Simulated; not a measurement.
An input for the program (CuCl (Nantokite)):

```yaml
crystal:
  lattice:
    - [0.0, 2.70285, 2.70285]
    - [2.70285, 0.0, 2.70285]
    - [2.70285, 2.70285, 0.0]
  atoms:
    - { symbol: Cu, position: [0.0, 0.0, 0.0] }
    - { symbol: Cl, position: [0.25, 0.25, 0.25] }
kpoints:
  mp_grid: { grid: [4, 4, 4] }
  band_path:
    path:
      - [0.0, 0.0, 0.0]
      - [-0.5, -0.5, 0.0]
      - [-0.375, -0.375, 0.25]
      - [-0.375, 0.0, 0.375]
      - [0.0, 0.0, 0.5]
      - [-0.5, -0.25, 0.25]
    npoints: 1
hamiltonian:
  xc: hse06
  pseudopotentials: { kind: paw, paw: { folder: soft_1 } }
scf:
  occupations: { method: fixed }
  n_extra_bands: 4
output:
  eigenvalues: true
  write_density: true
  write_potential: true
  elf: true
  volumetric_format: npy
```

The database entry behind the starting cell differs from later determinations by our own check (0.1 to 0.3 % short, probably kX units), so it need not match the best structure at ambient conditions.

```sh
dft run input.yaml --threads 3 --pin off --max-ram 92160MiB --backend cuda --events-out ev --progress --plain --runs-dir out --devices 1 --max-vram 13GiB
```

Q: Estimate wall time and host memory on 1 × NVIDIA H100 80GB HBM3 (shared by 6 runs) with 3 threads of AMD EPYC 7R13 (Zen 3), shared host.

It took 19 s; on shared hardware allow 9.4 s to 38 s. Peak host memory was 1.0 GiB. The sizes that set the cost: 749 plane waves a state, 8 irreducible k points and 17 SCF cycles.

Exact exchange couples every pair of k points and filled bands, so it costs far more than a semilocal run.

[Paths, hosts, dates, memory and timing lines, banners, echoed tables and standing remarks are left out of the program output.]

[Logs are printed without paths, hosts, clocks, repeated set-up lines and the standing remarks that a program may print on its own settings, such as how far it seeks lower states.]

[Runs of the session that timed out or met a known fault of the program may be left out.]

[Cells called generated may have been cut or substituted from an entry of the Crystallography Open Database or the Materials Project.]

[Hosts, paths, dates, database ids (printed as entryN), source tags and the programs' standing remarks are cut or masked in the printed files.]
